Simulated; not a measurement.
## The self-interstitial N_i (6-fold void) in AlN (P6_3mc) at charge +1

Aim: the structure, spin and electronic states of N_i (6-fold void) in AlN (P6_3mc) with charge +1. The model is a cell of 72 host atoms with 1 N put in.

Method: plane-wave PAW DFT, r2SCAN; relaxation and single points of a defect supercell at fixed charge in a uniform background.

## (1) The structure

The cell holds 73 atoms: 36 Al and 37 N. Cell: a = 9.320 Å, b = 9.320 Å, c = 9.956 Å, α = 90.0°, β = 90.0°, γ = 120.0°. It derives from AlN (space group P6_3mc). Nearest the centre at fractional (0.768, 0.717, 0.095): N73 at 0.00 Å, N71 at 1.82 Å, Al65 at 1.82 Å, Al62 at 1.82 Å, N60 at 1.82 Å, Al70 at 1.82 Å, N68 at 1.82 Å, N39 at 2.78 Å. The cell carries charge +1.

Coordinates:

```xyz
73
Lattice="9.3196 0.0000 0.0000 -4.6598 8.0710 0.0000 0.0000 0.0000 9.9565" Properties=species:S:1:pos:R:3 pbc="T T T"
Al    1.5533    0.8968    2.4852
Al    0.0000    1.7936    4.9743
N     1.5533    0.8968    4.3848
N     0.0000    1.7936    1.8957
Al    1.5533    0.8968    7.4634
Al    0.0000    1.7936    9.9525
N     1.5533    0.8968    9.3631
N     0.0000    1.7936    6.8739
Al    0.0000    3.5871    2.4852
Al   -1.5533    4.4839    4.9743
N     0.0000    3.5871    4.3848
N    -1.5533    4.4839    1.8957
Al    0.0000    3.5871    7.4634
Al   -1.5533    4.4839    9.9525
N     0.0000    3.5871    9.3631
N    -1.5533    4.4839    6.8739
Al   -1.5533    6.2774    2.4852
Al   -3.1065    7.1742    4.9743
N    -1.5533    6.2774    4.3848
N    -3.1065    7.1742    1.8957
Al   -1.5533    6.2774    7.4634
Al   -3.1065    7.1742    9.9525
N    -1.5533    6.2774    9.3631
N    -3.1065    7.1742    6.8739
Al    4.6598    0.8968    2.4852
Al    3.1065    1.7936    4.9743
N     4.6598    0.8968    4.3848
N     3.1065    1.7936    1.8957
Al    4.6598    0.8968    7.4634
Al    3.1065    1.7936    9.9525
N     4.6598    0.8968    9.3631
N     3.1065    1.7936    6.8739
Al    3.1065    3.5871    2.4852
Al    1.5533    4.4839    4.9743
N     3.1065    3.5871    4.3848
N     1.5533    4.4839    1.8957
Al    3.1065    3.5871    7.4634
Al    1.5533    4.4839    9.9525
N     3.1065    3.5871    9.3631
N     1.5533    4.4839    6.8739
Al    1.5533    6.2774    2.4852
Al    0.0000    7.1742    4.9743
N     1.5533    6.2774    4.3848
N     0.0000    7.1742    1.8957
Al    1.5533    6.2774    7.4634
Al    0.0000    7.1742    9.9525
N     1.5533    6.2774    9.3631
N     0.0000    7.1742    6.8739
Al    7.7663    0.8968    2.4852
Al    6.2130    1.7936    4.9743
N     7.7663    0.8968    4.3848
N     6.2130    1.7936    1.8957
Al    7.7663    0.8968    7.4634
Al    6.2130    1.7936    9.9525
N     7.7663    0.8968    9.3631
N     6.2130    1.7936    6.8739
Al    6.2130    3.5871    2.4852
Al    4.6598    4.4839    4.9743
N     6.2130    3.5871    4.3848
N     4.6598    4.4839    1.8957
Al    6.2130    3.5871    7.4634
Al    4.6598    4.4839    9.9525
N     6.2130    3.5871    9.3631
N     4.6598    4.4839    6.8739
Al    4.6598    6.2774    2.4852
Al    3.1065    7.1742    4.9743
N     4.6598    6.2774    4.3848
N     3.1065    7.1742    1.8957
Al    4.6598    6.2774    7.4634
Al    3.1065    7.1742    9.9525
N     4.6598    6.2774    9.3631
N     3.1065    7.1742    6.8739
N     3.8169    5.7908    0.9459
```

Screening for the image-charge correction: ε∞ = (4.49, 4.49, 4.72), ε0 = (8.15, 8.15, 9.65), computed on the host (DFPT, PBEsol, on the r2SCAN cell), and a cell off the functional's own equilibrium shifts the ionic part.

The cell's shortest repeat is 9.3 Å.

The total moment is held at 2 μB.

## (2) Geometry, r2SCAN

Random displacements of about 0.05 Å break the site symmetry at the start, so that the relaxation can reach a distorted minimum if there is one. Forces are taken at one point at (¼, ¼, ¼). The cell holds 1 electron fewer than the neutral one, with a uniform background that keeps it neutral on the whole. The moment is locked at 2 μB to get this spin state; other moments, where tried, are runs of their own.

Input file qp1_M2.relax/input.yaml:

```yaml
crystal:
  lattice:
    - [3.10652185, 3.0e-08, 0.0]
    - [-1.55326095, 2.69032682, 0.0]
    - [0.0, 0.0, 4.97823886]
  atoms:
    - { symbol: Al, position: [0.66666667, 0.33333333, 0.49920333] }
    - { symbol: Al, position: [0.33333333, 0.66666667, 0.99920333] }
    - { symbol: "N", position: [0.66666667, 0.33333333, 0.88079667] }
    - { symbol: "N", position: [0.33333333, 0.66666667, 0.38079667] }
  supercell: [3, 3, 2]
  defects:
    - { interstitial: { symbol: "N", position: [0.768304, 0.717485, 0.095] } }
total_charge: 1
basis:
  ecutwfc: 500
  xc_grid: 2
hamiltonian:
  xc: r2scan
  pseudopotentials: { kind: paw, paw: { folder: soft_1 } }
kpoints:
  mp_grid: { grid: [1, 1, 1], shift: [0.25, 0.25, 0.25] }
magnetization:
  spin_polarized: true
  initial_magnetization: 2
  spin_locking: { lock_magnetization: hard }
scf:
  occupations: { method: fixed }
  max_iter: 80
output:
  forces: true
  charged_corrections: { epsilon: [4.49, 4.49, 4.72], static_epsilon: [8.15, 8.15, 9.65] }
relax:
  f_tol: 0.02
  max_steps: 80
  random_displacement: { amplitude: 0.05, seed: 4084 }
checkpoint:
  write: "../qp1_M2.relax.run"
  compress: false
  write_wavefunctions: true
  write_every: 100000
```

The run is started by

```console
$ dft run input.yaml --threads 4 --pin off --max-ram 15073MiB --backend cpu --events-out ev --progress --plain --runs-dir out
```

Numbers of over 12 decimals in the logs are rounded to 6 here.

Output:

```text
[... repeated set-up lines and file paths are left out, and long positions are rounded to six places ...]
Warning: This run holds its total moment fixed (magnetization.spin_locking.lock_magnetization: hard) and mixes its density by anderson or broyden (scf.mixing.algorithm, typed or taken by auto). [...]
Engine: dft, aarch64-unknown-linux-gnu
Pseudopotentials: kind: paw
Pseudopotential: Al, paw, valence charge 3, recommended cutoff 500 eV (meta_gga), soft_1/Al.paw
Pseudopotential: N, paw, valence charge 5, recommended cutoff 500 eV (meta_gga), soft_1/N.paw
Functional definition: r2SCAN
  parameter k0 = 0.174
  parameter k1 = 0.065
  parameter a1 = 4.9479
  exchange = r2scan_x(k0 = k0, k1 = k1, a1 = a1)
  correlation = r2scan_c
Crystal: 73 atoms, lattice volume = 748.907 Å³
Basis set: ecut = 500 eV, 18913 PW (Γ), exchange–correlation on 144×144×150 points (8 copies of the dense FFT grid, shifted against one another)
Bands: 220, of which v1, the nominal top of the filled ones, is band 146 counted from 1 (145 counted from 0)
Symmetry: 1 space group operations
k-points: 1
Non-local potential: Al, projectors of the file, l = 0: 2, l = 1: 2, l = 2: 1
Non-local potential: N, projectors of the file, l = 0: 2, l = 1: 2, l = 2: 1
PAW form: soft (Blöchl's): semilocal exchange-correlation on the pseudo side does not see the compensation charge
PAW frozen core: Al, regenerated for the run's functional (the file was generated under x = pbe(κ = 0.804, μ = 0.219515), c = pbe(β = 0.066725))
PAW frozen core: N, regenerated for the run's functional (the file was generated under x = pbe(κ = 0.804, μ = 0.219515), c = pbe(β = 0.066725))
PAW one-centre angular grid: Al, 302 points (default); XC on 160 Gauss nodes
PAW one-centre angular grid: N, 302 points (default); XC on 160 Gauss nodes
Initial density: superposition of atomic densities (chi_scale 0.1, normalization cell, long waves kept (reshape's long-wave potential 0.19 eV rms))
Starting moments: Σ|m| = 2 μB on 73 of 73 sites
Initial wavefunctions: pseudopotential atomic-orbital guess
Functional: x = r2scan, c = r2scan; τ floored in thin density (d = 2e-4 eV/Å³)
SCF iter   1: F=—  HF=-33846.976940 eV  |F-HF|=—  |Δ(HF+E_count)|=         —  Δρ=7.07e-2 (↑7.02e-2 ↓7.07e-2)  dr2=1.78e2  dr2_τ=5.07e0  dr2_m=1.00e0  M=2.000 μB ∫|m|=2.021 μB  β_m=1.20  ethr=3.10e-3  ⟨swp⟩=6.0  Hψ=1504  notcnv=0  defer=140
preconditioner: auto → Resta (q_TF=auto, 2.332 Å⁻¹)  ε∞=3.3  [insulator: Δε(μ)=1.001 eV  Ē_g=15.338 eV  n_scr=156 (ndim 8)  ℏωp=23.2 eV  f_vac=0.000  ε∞_Penn≈3.3]
spin=Collinear: Resta preconditioning applied to the charge; magnetization (m = ρ↑ − ρ↓) channel mixes plain (no charge-response kernel on spin).
SCF iter   2: F=—  HF=-33811.773105 eV  |F-HF|=—  |Δ(HF+E_count)|=    3.52e1  Δρ=3.59e-2 (↑3.59e-2 ↓3.57e-2)  dr2=4.75e1  dr2_τ=4.11e-1  dr2_m=1.77e-2  M=2.000 μB ∫|m|=2.139 μB  β_m=1.20  ethr=3.10e-3  ⟨swp⟩=3.0  Hψ=761  notcnv=0  defer=143  κ⁻¹=1.0e0(r=1)
SCF iter   3: F=—  HF=-33807.099843 eV  |F-HF|=—  |Δ(HF+E_count)|=    4.67e0  Δρ=1.82e-2 (↑1.81e-2 ↓1.82e-2)  dr2=6.26e0  dr2_τ=6.35e-2  dr2_m=9.93e-3  M=2.000 μB ∫|m|=2.189 μB  β_m=1.20  ethr=3.10e-3  ⟨swp⟩=2.5  Hψ=762  notcnv=0  defer=141  κ⁻¹=6.3e-2(r=2)
SCF iter   4: F=—  HF=-33807.732986 eV  |F-HF|=—  |Δ(HF+E_count)|=   6.33e-1  Δρ=1.20e-2 (↑1.20e-2 ↓1.19e-2)  dr2=2.19e0  dr2_τ=3.15e-2  dr2_m=2.07e-3  M=2.000 μB ∫|m|=2.180 μB  β_m=1.20  ethr=2.15e-3  ⟨swp⟩=2.0  Hψ=610  notcnv=0  defer=141  κ⁻¹=7.4e-3(r=3)
SCF iter   5: F=—  HF=-33807.902801 eV  |F-HF|=—  |Δ(HF+E_count)|=   1.70e-1  Δρ=2.76e-3 (↑2.28e-3 ↓2.76e-3)  dr2=1.24e-1  dr2_τ=2.31e-3  dr2_m=2.98e-3  M=2.000 μB ∫|m|=2.157 μB  β_m=1.20  ethr=7.51e-4  ⟨swp⟩=2.5  Hψ=460  notcnv=0  defer=142  κ⁻¹=5.7e-4(r=4)
SCF iter   6: F=—  HF=-33807.912313 eV  |F-HF|=—  |Δ(HF+E_count)|=   9.51e-3  Δρ=1.07e-3 (↑1.07e-3 ↓9.20e-4)  dr2=1.52e-2  dr2_τ=4.51e-4  dr2_m=1.14e-3  M=2.000 μB ∫|m|=2.158 μB  β_m=1.20  ethr=4.25e-5  ⟨swp⟩=3.0  Hψ=604  notcnv=0  defer=144  κ⁻¹=3.1e-4(r=5)
SCF iter   7: F=—  HF=-33807.917656 eV  |F-HF|=—  |Δ(HF+E_count)|=   5.34e-3  Δρ=6.35e-4 (↑6.25e-4 ↓6.35e-4)  dr2=6.31e-3  dr2_τ=1.27e-4  dr2_m=7.75e-5  M=2.000 μB ∫|m|=2.157 μB  β_m=1.20  ethr=5.21e-6  ⟨swp⟩=2.0  Hψ=678  notcnv=0  defer=144  κ⁻¹=3.8e-5(r=6)
SCF iter   8: F=—  HF=-33807.917921 eV  |F-HF|=—  |Δ(HF+E_count)|=   2.65e-4  Δρ=3.71e-4 (↑3.53e-4 ↓3.71e-4)  dr2=1.92e-3  dr2_τ=4.18e-5  dr2_m=2.45e-5  M=2.000 μB ∫|m|=2.157 μB  β_m=1.20  ethr=2.16e-6  ⟨swp⟩=2.0  Hψ=667  notcnv=0  defer=144  κ⁻¹=9.8e-6(r=7)
SCF iter   9: F=—  HF=-33807.918478 eV  |F-HF|=—  |Δ(HF+E_count)|=   5.57e-4  Δρ=1.12e-4 (↑9.69e-5 ↓1.12e-4)  dr2=2.24e-4  dr2_τ=2.71e-6  dr2_m=4.42e-6  M=2.000 μB ∫|m|=2.157 μB  β_m=1.20  ethr=6.58e-7  ⟨swp⟩=2.0  Hψ=601  notcnv=0  defer=144  κ⁻¹=8.7e-7(r=8)
SCF iter  10: F=—  HF=-33807.918528 eV  |F-HF|=—  |Δ(HF+E_count)|=   4.95e-5  Δρ=4.04e-5 (↑3.94e-5 ↓4.04e-5)  dr2=3.66e-5  dr2_τ=6.19e-7  dr2_m=6.08e-7  M=2.000 μB ∫|m|=2.156 μB  β_m=1.20  ethr=7.69e-8  ⟨swp⟩=2.5  Hψ=597  notcnv=0  defer=144  κ⁻¹=1.4e-6(r=8)
SCF iter  11: F=-33807.918522 eV  HF=-33807.918527 eV  |F-HF|=4.63e-6  |Δ(HF+E_count)|=   6.26e-7  Δρ=2.15e-5 (↑2.05e-5 ↓2.15e-5)  dr2=8.94e-6  dr2_τ=1.57e-7  dr2_m=8.81e-8  M=2.000 μB ∫|m|=2.156 μB  ethr=3.42e-9  ⟨swp⟩=3.5  Hψ=1033  notcnv=0
SCF 1 converged in 11 iterations: F = -33807.918522 eV  dr2 = 8.94e-6
  greatest PAW one-centre occupation: 0.892 electrons in one spin orbital (limit 2), on the N atom at site 72 (counted from 0), in its partial waves of l = 0
relax step   1: F+E_penalty+E_count = -33807.91852224 eV  Δ(F+E_penalty+E_count) = +0.000e0 eV  max|allowed force component| = 4.347e0 eV/Å  Δτ_max = 0.0000 Å  (11 SCF iters, dr2 threshold 1.00e-5 eV, accepted)
[... the SCF cycles and remarks between the steps are left out from here to the last step ...]
relax step   2: F+E_penalty+E_count = -33810.65846754 eV  Δ(F+E_penalty+E_count) = -2.740e0 eV  max|allowed force component| = 3.752e0 eV/Å  Δτ_max = 0.0843 Å  (8 SCF iters, dr2 threshold 1.00e-4 eV, accepted)
relax step   3: F+E_penalty+E_count = -33812.28733504 eV  Δ(F+E_penalty+E_count) = -1.629e0 eV  max|allowed force component| = 2.967e0 eV/Å  Δτ_max = 0.2000 Å  (9 SCF iters, dr2 threshold 1.00e-4 eV, accepted)
relax step   4: F+E_penalty+E_count = -33813.02878414 eV  Δ(F+E_penalty+E_count) = -7.414e-1 eV  max|allowed force component| = 1.603e0 eV/Å  Δτ_max = 0.1954 Å  (8 SCF iters, dr2 threshold 1.00e-4 eV, accepted)
[...]
SCF iter   2: F=—  HF=-33815.244523 eV  |F-HF|=—  |Δ(HF+E_count)|=   6.59e-4  Δρ=1.09e-4 (↑1.09e-4 ↓1.02e-4)  dr2=3.26e-4  dr2_τ=1.08e-6  dr2_m=4.68e-6  M=2.000 μB ∫|m|=2.143 μB  β_m=1.20  ethr=2.24e-7  ⟨swp⟩=2.5  Hψ=751  notcnv=0  defer=133  κ⁻¹=1.0e0(r=1)
SCF iter   3: F=—  HF=-33815.244475 eV  |F-HF|=—  |Δ(HF+E_count)|=   4.70e-5  Δρ=6.65e-5 (↑6.61e-5 ↓6.65e-5)  dr2=1.36e-4  dr2_τ=3.78e-7  dr2_m=2.81e-7  M=2.000 μB ∫|m|=2.143 μB  β_m=1.20  ethr=1.12e-7  ⟨swp⟩=2.0  Hψ=489  notcnv=0  defer=131  κ⁻¹=5.6e-2(r=2)
SCF iter   4: F=—  HF=-33815.244440 eV  |F-HF|=—  |Δ(HF+E_count)|=   3.56e-5  Δρ=2.13e-5 (↑2.13e-5 ↓2.02e-5)  dr2=7.35e-6  dr2_τ=9.20e-8  dr2_m=3.27e-7  M=2.000 μB ∫|m|=2.143 μB  β_m=1.20  ethr=4.65e-8  ⟨swp⟩=2.0  Hψ=565  notcnv=0  defer=131  κ⁻¹=7.8e-3(r=3)
SCF iter   5: F=—  HF=-33815.243919 eV  |F-HF|=—  |Δ(HF+E_count)|=   5.21e-4  Δρ=1.28e-5 (↑1.28e-5 ↓1.21e-5)  dr2=2.28e-6  dr2_τ=2.49e-8  dr2_m=2.08e-8  M=2.000 μB ∫|m|=2.143 μB  β_m=1.20  ethr=2.52e-9  ⟨swp⟩=2.0  Hψ=526  notcnv=0  defer=131  κ⁻¹=1.2e-3(r=4)
SCF iter   6: F=—  HF=-33815.243920 eV  |F-HF|=—  |Δ(HF+E_count)|=   4.61e-7  Δρ=5.97e-6 (↑5.25e-6 ↓5.97e-6)  dr2=4.25e-7  dr2_τ=5.67e-9  dr2_m=1.83e-8  M=2.000 μB ∫|m|=2.143 μB  β_m=1.20  ethr=7.79e-10  ⟨swp⟩=2.0  Hψ=496  notcnv=0  defer=131  κ⁻¹=2.4e-4(r=5)
SCF iter   7: F=-33815.243920 eV  HF=-33815.243920 eV  |F-HF|=2.26e-8  |Δ(HF+E_count)|=   1.95e-7  Δρ=1.45e-6 (↑1.39e-6 ↓1.45e-6)  dr2=3.41e-8  dr2_τ=7.12e-10  dr2_m=5.88e-10  M=2.000 μB ∫|m|=2.143 μB  ethr=3.42e-11  ⟨swp⟩=4.0  Hψ=1213  notcnv=0
SCF 12 converged in 7 iterations: F = -33815.243920 eV  dr2 = 3.41e-8
relax step  12: F+E_penalty+E_count = -33815.24391980 eV  Δ(F+E_penalty+E_count) = -5.614e-4 eV  max|allowed force component| = 9.671e-3 eV/Å  Δτ_max = 0.0061 Å  (7 SCF iters, accepted)
NSCF: frozen V_eff on 1 k-points
the band table was solved once a step of the walk had ended and its energy, with any forces and stress, was formed, with the checks that follow a solve (2389 applications of the Hamiltonian). They found nothing against the state; [...]
iter 1 solved again at ethr=1.17e-11 eV; its pass at ethr=3.10e-3 eV (dr2=3.41e-8 eV) is discarded
SCF iter   1: F=—  HF=-33815.243920 eV  |F-HF|=—  |Δ(HF+E_count)|=         —  Δρ=1.45e-6 (↑1.39e-6 ↓1.45e-6)  dr2=3.41e-8  dr2_τ=7.12e-10  dr2_m=5.89e-10  M=2.000 μB ∫|m|=2.143 μB  β_m=1.20  ethr=1.17e-11  ⟨swp⟩=1.0  Hψ=1220  notcnv=0
SCF iter   2: F=-33815.243920 eV  HF=-33815.243920 eV  |F-HF|=1.58e-8  |Δ(HF+E_count)|=   1.33e-8  Δρ=1.01e-6 (↑9.97e-7 ↓1.01e-6)  dr2=1.64e-8  dr2_τ=2.49e-10  dr2_m=3.95e-11  M=2.000 μB ∫|m|=2.143 μB  ethr=1.17e-11  ⟨swp⟩=3.0  Hψ=890  notcnv=0
SCF 13 converged in 2 iterations: F = -33815.243920 eV  dr2 = 1.64e-8
NSCF: frozen V_eff on 1 k-points
the band table was solved once a step of the walk had ended and its energy, with any forces and stress, was formed, with the checks that follow a solve (1569 applications of the Hamiltonian). They found nothing against the state; [...]
SCF converged after 2 iterations
Stability not checked: this state was not tested for a lower state beside it, because the mixer in use, unlike msr1, does not test its closes by its own steps (another_mixer; see scf.mixing.algorithm and scf.lower_state_search)
Magnetization: 2.0000 μB (147.0000 up, 145.0000 down)
Absolute magnetization: 2.1458 μB (∫|ρ↑−ρ↓|, with the PAW one-centre terms)
Spin contamination: 0.0106 ħ² per cell (⟨S²⟩ above its minimum at these occupations)
Per-site moments (μB) at R_I (Å): [(2.0711530484447716e-5, 0.773514), (2.7668838386769995e-5, 0.777116), (0.000539109, 0.770847), [... 70 left out ...]
Free energy (F): -33815.243920 eV
Harris-Foulkes:  -33815.243920 eV  (|F-HF|=1.58e-8)
Internal energy: -33815.243920 eV  (E = F + TS)
E sigma→0 (E₀):  -33815.243920 eV
Fermi energy:    7.566913 (↑ 7.566913, ↓ 6.779030) eV
--- Per-component energies (eV) ---
  E_band       = 410.881269
  E_kinetic    = 5811.886838
  E_local      = -7843.768296  (includes V_loc(G=0)·N_el)
  E_nonlocal   = 1608.601255
  E_hartree    = 2915.961233
  E_xc         = -3520.252838
  E_vxc        = -4319.812252  (∫ρ·V_xc dr)
  E_paw        = -21910.874104  (= ΣΔE_a)
  E_vpaw       = -908.945348  (= ΣTr[D̂ρ^β])
  E_aug_tail   = 0.000397  (compensation charges beyond the density's cutoff)
  E_vtau       = 230.995654  (kinetic-family band-sum trace: ∫τ·v_τ [+ j·A + Jᵃ·Aᵃ] dr)
  E_ewald      = -10873.540616
  E_core_change = -3.257789  (= ΣΔE_core)
  E_smearing   = -0.000000  (= −TS)
  E_closure    = 0.000000  (closes the sum)
  E_deformation_potential = 17.387819  (in the stress; not in F)
  Σ components = -33815.243920   (vs F -33815.243920, Δ=0.00e0)
--- Forces (eV/Å), atoms counted from 1 ---
  atom   1  Al    -0.00096686    -0.00236218    -0.00063513
  atom   2  Al     0.00179779     0.00244556     0.00096688
  [... 30 atoms left out ...]
  atom  33  Al     0.00085339     0.00112043     0.00058717
  [... 5 atoms left out ...]
  atom  39  N      0.00247397     0.00369160     0.00021266
  [... 7 atoms left out ...]
  atom  47  N      0.00067997    -0.00050143     0.00121112
  [... 12 atoms left out ...]
  atom  60  N      0.00100394    -0.00080816     0.00045936
  [... 1 atom left out ...]
  atom  62  Al     0.00035493     0.00364940    -0.00078330
  [... 2 atoms left out ...]
  atom  65  Al     0.00260455    -0.00131501     0.00153115
  [... 2 atoms left out ...]
  atom  68  N      0.00079995     0.00069620    -0.00048824
  [... 1 atom left out ...]
  atom  70  Al     0.00343568     0.00046402    -0.00299024
  atom  71  N     -0.00849018    -0.00107888     0.00356067
  [... 1 atom left out ...]
  atom  73  N      0.00431703     0.00298129    -0.00936851
  max |Σ_I F_I| component: 2.36e-2 eV/Å
--- Charged-cell corrections in eV (Makov–Payne, q = +1.000 e, ε = [8.150, 8.150, 9.650]) ---
  F (periodic)     = -33815.243920  (uncorrected; the corrections below are reported, never added to it)
  E_corr1          = +0.262777  (monopole, q²α_M/2ε̄L, of the cell on which ε is isotropic)
  F Makov-Payne    = -33814.981142  (F + E_corr1; no measured alignment; for a localised charge, not one spread in a band: unchecked)
  no potential alignment in this run, which stands beside a crystal: run the host's input off dft write-host-input, and read the two finished runs by dft place-levels (neither reads a slab, a wire or a sheet, whose cell leaves a vacuum)
--- Band table (eV) ---
  k-point 0 ↑: bands = ["-14.5783", "-8.6460", "-8.3775", "-8.3355", [... 212 left out ...] "17.9698", "18.0691", "18.4581", "18.5320"]
  k-point 0 ↓: bands = ["-13.5287", "-8.6306", "-8.3493", "-8.3189", [... 212 left out ...] "18.0066", "18.1505", "18.5125", "18.5886"]
--- Relaxed structure (12 steps of the walk, 12 accepted, 0 SCFs on fresh bases) ---
  F+E_penalty+E_count = -33815.24391980 eV   max|allowed force component| = 9.671e-3 eV/Å
  atoms:
    - { symbol: Al, position: [0.219249, 0.111499, 0.251719] }
    - { symbol: Al, position: [0.109386, 0.221702, 0.503011] }
    [... 30 atoms left out ...]
    - { symbol: Al, position: [0.547368, 0.440000, 0.256491] }
    [... 5 atoms left out ...]
    - { symbol: N, position: [0.546771, 0.438276, 0.942318] }
    [... 7 atoms left out ...]
    - { symbol: N, position: [0.547065, 0.775482, 0.942530] }
    [... 12 atoms left out ...]
    - { symbol: N, position: [0.771128, 0.547560, 0.202054] }
    [... 1 atom left out ...]
    - { symbol: Al, position: [0.754401, 0.523019, 1.016836] }
    [... 2 atoms left out ...]
    - { symbol: Al, position: [0.883254, 0.775034, 0.251991] }
    [... 2 atoms left out ...]
    - { symbol: N, position: [0.771259, 0.889965, 0.202402] }
    [... 1 atom left out ...]
    - { symbol: Al, position: [0.754587, 0.898277, 1.017245] }
    - { symbol: N, position: [0.945072, 0.805029, 0.899533] }
    [... 1 atom left out ...]
    - { symbol: N, position: [0.825434, 0.746394, -0.016841] }
```

Run time: 5.8 min. Hardware: 4 threads of Arm Neoverse V1, shared host; peak memory 2.7 GiB.

Relaxation path:

```tsv
step	energy less that of the first step (eV)	largest force component (eV/Å)
1	0.0000	4.3475
2	-2.7399	3.7516
3	-4.3688	2.9671
4	-5.1103	1.6030
5	-5.7916	1.9708
6	-6.4562	2.0083
7	-6.9348	2.4112
8	-7.2891	0.5580
9	-7.3182	0.2695
10	-7.3248	0.0475
11	-7.3248	0.0412
12	-7.3254	0.0097
```

The atoms that moved most (Å, from the sites as typed, ahead of the random displacement, the mean shift of all atoms taken out):

```tsv
atom	dx	dy	dz	length
N73	0.404	0.237	-1.117	1.211
N71	0.403	0.224	-0.411	0.617
Al69	0.060	0.031	-0.359	0.365
Al70	-0.254	0.080	0.172	0.317
Al62	-0.060	-0.259	0.168	0.314
Al22	0.200	0.116	0.052	0.237
N24	0.084	0.046	-0.100	0.139
N68	-0.059	0.012	0.116	0.131
```

The largest force component ends at 0.0097 eV/Å, within the tolerance of 0.02 eV/Å. The energy fell by 7.33 eV, counted from the randomly displaced start.

Neighbours of N73 at the end:

```tsv
atom	distance (Å)
N71	1.275
Al70	1.868
Al62	1.872
Al22	2.539
Al65	2.717
N68	2.736
N60	2.739
Al69	2.741
N47	2.770
N39	2.775
```

Among the atoms that came to bonding distance: N71–N73 1.28 Å (from 1.82).

(Part 1 of 2 ends here.)

[Logs are printed without paths, hosts, clocks, repeated set-up lines and the standing remarks that a program may print on its own settings, such as how far it seeks lower states.]

[Hosts, paths, dates, database ids (printed as entryN), source tags and the programs' standing remarks are cut or masked in the printed files.]

[A defect's name tells the site on which it was built; relaxed atoms can leave that site.]

[For some hosts the program warned that the k-mesh of the response run may be too coarse for force constants and the static dielectric constant; such warnings are not shown here.]
